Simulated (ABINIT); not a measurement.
# Be2C (Fm-3m): a self-consistent loop beyond G0W0, cycle by cycle, part 3 of 3

Aim: iterate the self-energy on Be2C (Fm-3m) and follow the gap from cycle to cycle.

ABINIT 10.8.3; PBE and many-body steps on it, plane waves. Known limits of the many-body steps: not at the basis limit; coarse k mesh.

So far. Step 10 (evGW, cycle 1): Against G0W0 in ABINIT (4×4×4 mesh, 30 bands, screening to 130.6 eV, Godby-Needs plasmon pole), the gap moves by +0.225 eV. Step 13 (evGW, cycle 2): Against the cycle before, the gap moves by +0.013 eV.

The database entry behind the starting cell differs from later determinations by our own check (0.1 to 0.3 % short, probably kX units), so it need not match the best structure at ambient conditions.

## (15) Screening, 4×4×4 mesh, 30 bands, screening to 130.6 eV

This step: RPA screening on PBE from quasiparticle energies, plane waves, norm-conserving pseudopotentials.

File run.abi:

```
acell 3*1.0 Angstrom
rprim 
  -0.000000000000 2.165000000000 2.165000000000
  2.165000000000 0.000000000000 2.165000000000
  2.165000000000 2.165000000000 -0.000000000000
ntypat 2
znucl 4 6
natom 3
typat 1 1 2
xred 
  0.250000000000 0.250000000000 0.250000000000
  0.750000000000 0.750000000000 0.750000000000
  0.000000000000 0.000000000000 0.000000000000
pp_dirpath "pseudos"
pseudos "Be.upf, C.upf"
ecut 38
ngkpt 4 4 4
nshiftk 1
shiftk 0 0 0
kptopt 1
chksymbreak 0
istwfk *1
occopt 1
irdwfk 1
optdriver 3
nband 30
ecuteps 4.8
inclvkb 2
awtr 1
symchi 1
irdqps 1
gwcalctyp 10
nqptdm 7
qptdm 
  0.2500000000 0.0000000000 0.0000000000
  0.5000000000 0.0000000000 0.0000000000
  0.2500000000 0.2500000000 0.0000000000
  0.5000000000 0.2500000000 0.0000000000
  -0.2500000000 0.2500000000 0.0000000000
  0.5000000000 0.5000000000 0.0000000000
  -0.2500000000 0.5000000000 0.2500000000
indata_prefix "in"
outdata_prefix "out"
tmpdata_prefix "tmp"
```

File mrgscr.stdin:

```
2
merged
q0_SCR
out_SCR
1
```

Command:

```bash
$ OMP_NUM_THREADS=1 mpirun -n 4 abinit run.abi > log; mrgscr < mrgscr.stdin
```

Numbers of over 12 decimals in the logs are rounded to 6 here.

Output:

```text
.Version 10.8.3 of ABINIT. v10.8.2 released Aug 2026.

 Symmetries : space group Fm -3 m (#225); Bravais cF (face-center cubic)
[... echo of the input left out ...]
== DATASET  1 ==================================================================
-   mpi_nproc: 4, omp_nthreads: 1 (-1 if OMP is not activated)

--- !DatasetInfo
iteration_state: {dtset: 1, }
dimensions: {natom: 3, nkpt: 8, mband: 30, nsppol: 1, nspinor: 1, nspden: 1, mpw: 1540, }
cutoff_energies: {ecut:  38.0, pawecutdg:  -1.0, }
[...]
q-point number  1        q = ( 0.250000, 0.000000, 0.000000) [r.l.u.]
--------------------------------------------------------------------------------
[... chi0 elements left out ...]
  Average fulfillment of the sum rule on Im[epsilon] for q-point    2 :     78.23  [%]

--------------------------------------------------------------------------------
  q-point number  2        q = ( 0.500000, 0.000000, 0.000000) [r.l.u.]
--------------------------------------------------------------------------------
[... chi0 elements left out ...]
  Average fulfillment of the sum rule on Im[epsilon] for q-point    3 :     68.96  [%]

 [... 5 further q-points ...]
```

Wall time 4.8 s (4 MPI ranks of Arm Neoverse N1, shared host); peak memory 0.36 GiB.

This step gave:

```
plasma frequency                    : 28.55 eV
plane waves in the screening matrix : 65
```

This screening reads the quasiparticle levels of the cycle before.

## (16) evGW, cycle 3

This step: evGW on PBE, plane waves, norm-conserving pseudopotentials.

run.abi: that of step 15 with these lines changed.

```diff
@@ -24,12 +24,10 @@
 irdwfk 1
-optdriver 3
+optdriver 4
 nband 30
-ecuteps 4.8
-inclvkb 2
-awtr 1
-symchi 1
-irdqps 1
 gwcalctyp 10
-nqptdm 7
-qptdm 
+ecutsigx 38
+symsigma 1
+nkptgw 8
+kptgw 
+  0.0000000000 0.0000000000 0.0000000000
   0.2500000000 0.0000000000 0.0000000000
@@ -41,2 +39,15 @@
   -0.2500000000 0.5000000000 0.2500000000
+bdgw 
+  1 10
+  1 10
+  1 10
+  1 10
+  1 10
+  1 10
+  1 10
+  1 10
+ecuteps 4.8
+irdscr 1
+ppmodel 1
+irdqps 1
 indata_prefix "in"
```

Command:

```bash
$ OMP_NUM_THREADS=1 mpirun -n 4 abinit run.abi > log
```

Output:

```text
.Version 10.8.3 of ABINIT. v10.8.2 released Aug 2026.

 Symmetries : space group Fm -3 m (#225); Bravais cF (face-center cubic)
[... echo of the input left out ...]
== DATASET  1 ==================================================================
-   mpi_nproc: 4, omp_nthreads: 1 (-1 if OMP is not activated)

--- !DatasetInfo
iteration_state: {dtset: 1, }
dimensions: {natom: 3, nkpt: 8, mband: 30, nsppol: 1, nspinor: 1, nspden: 1, mpw: 1540, }
cutoff_energies: {ecut:  38.0, pawecutdg:  -1.0, }
[...]
.  kptgw no:  3; Maximum DeltaE = (  -0.002   0.013) for band index:  3
[...]
.  kptgw no:  7; Maximum DeltaE = (  -0.002   0.008) for band index:  3
.  kptgw no:  8; Maximum DeltaE = (  -0.002   0.010) for band index:  3

== END DATASET(S) ==============================================================
================================================================================

 -outvars: echo values of variables after computation  --------
           etotal      0.0000000000E+00
            nband          30
             nkpt           8
          spgroup         225
 [... the other variables as echoed above ...]

 Calculation completed.
```

Wall time 13 s (4 MPI ranks); peak memory 0.62 GiB; 51 s of CPU time.

Numbers from this step:

```
quasiparticle gap on the mesh                         : 1.883 eV
gap of the density functional on the mesh             : 1.174 eV
k of the valence top                                  : 0, 0, 0
k of the conduction bottom                            : 0.5, 0.5, 0
least direct quasiparticle gap on the computed points : 5.403 eV
```

Against the cycle before, the gap moves by +0.001 eV.

## (17) Side by side

Times are wall times on 4 MPI ranks of Arm Neoverse N1, shared host, good to a factor of about two. A run's time includes the screening step that it read.

```
           run   mesh  bands  screening cutoff (eV)  DFT gap (eV)  gap on the mesh (eV)  direct (eV)  ε∞ used   time
          G0W0  4×4×4     30                  130.6         1.174                 1.644        5.107     8.26  8.4 s
evGW0, cycle 1  4×4×4     30                  130.6         1.174                 1.739        5.300     8.26   18 s
evGW0, cycle 2  4×4×4     30                  130.6         1.174                 1.725        5.221     8.26   18 s
evGW0, cycle 3  4×4×4     30                  130.6         1.174                 1.722        5.224     8.26   18 s
 evGW, cycle 1  4×4×4     30                  130.6         1.174                 1.869        5.387     7.22   21 s
 evGW, cycle 2  4×4×4     30                  130.6         1.174                 1.882        5.403     7.09   20 s
 evGW, cycle 3  4×4×4     30                  130.6         1.174                 1.883        5.403     7.08   20 s
```

## (18) What came out

- G0W0: 1.644 eV
- evGW0, cycle 1: 1.739 eV
- evGW0, cycle 2: 1.725 eV
- evGW0, cycle 3: 1.722 eV
- evGW, cycle 1: 1.869 eV
- evGW, cycle 2: 1.882 eV
- evGW, cycle 3: 1.883 eV
- known limits: not at the basis limit; coarse k mesh

In words: Only the bands that the input lists are updated; the others, empty or deep, keep the functional's energies or take a rigid shift. The evGW loop starts from the last levels of evGW0, so its cycles and time come on top of those. evGW0 ends at 1.72 eV, +0.08 eV from G0W0, after 3 cycles that took 39 s beside the first screening; the last moved the gap by 0.003 eV. evGW ends at 1.88 eV, +0.24 eV from G0W0, after 3 cycles that took 61 s beside the first screening; the last moved the gap by 0.001 eV. Bands and cutoff are finite, so the gap is not at the basis limit. The miss can reach some tenths of an eV and take either sign; the mesh is an error of its own. The 4×4×4 mesh is coarse for this cell, which bears on the long-range parts of exchange and screening. In the updated screening the q = 0 part is built from Kohn-Sham bands under a rigid shift, the other q from the quasiparticle levels.

[Paths, hosts, dates, memory and timing lines, banners, echoed tables and standing remarks are left out of the program output.]

[Logs are printed without paths, hosts, clocks, repeated set-up lines and the standing remarks that a program may print on its own settings, such as how far it seeks lower states.]

[Runs of the session that timed out or met a known fault of the program may be left out.]

[Hosts, paths, dates, database ids (printed as entryN), source tags and the programs' standing remarks are cut or masked in the printed files.]

[G0W0 gaps are taken among the corrected bands and points alone; a level outside them can change the order at an edge.]

[Where the unnamed code stands beside ABINIT at settings called matched, ABINIT's density can come from a denser mesh and the files from another edition; pairs whose starting gaps differed by over 0.03 eV were left out, so agreement reads better than it is.]
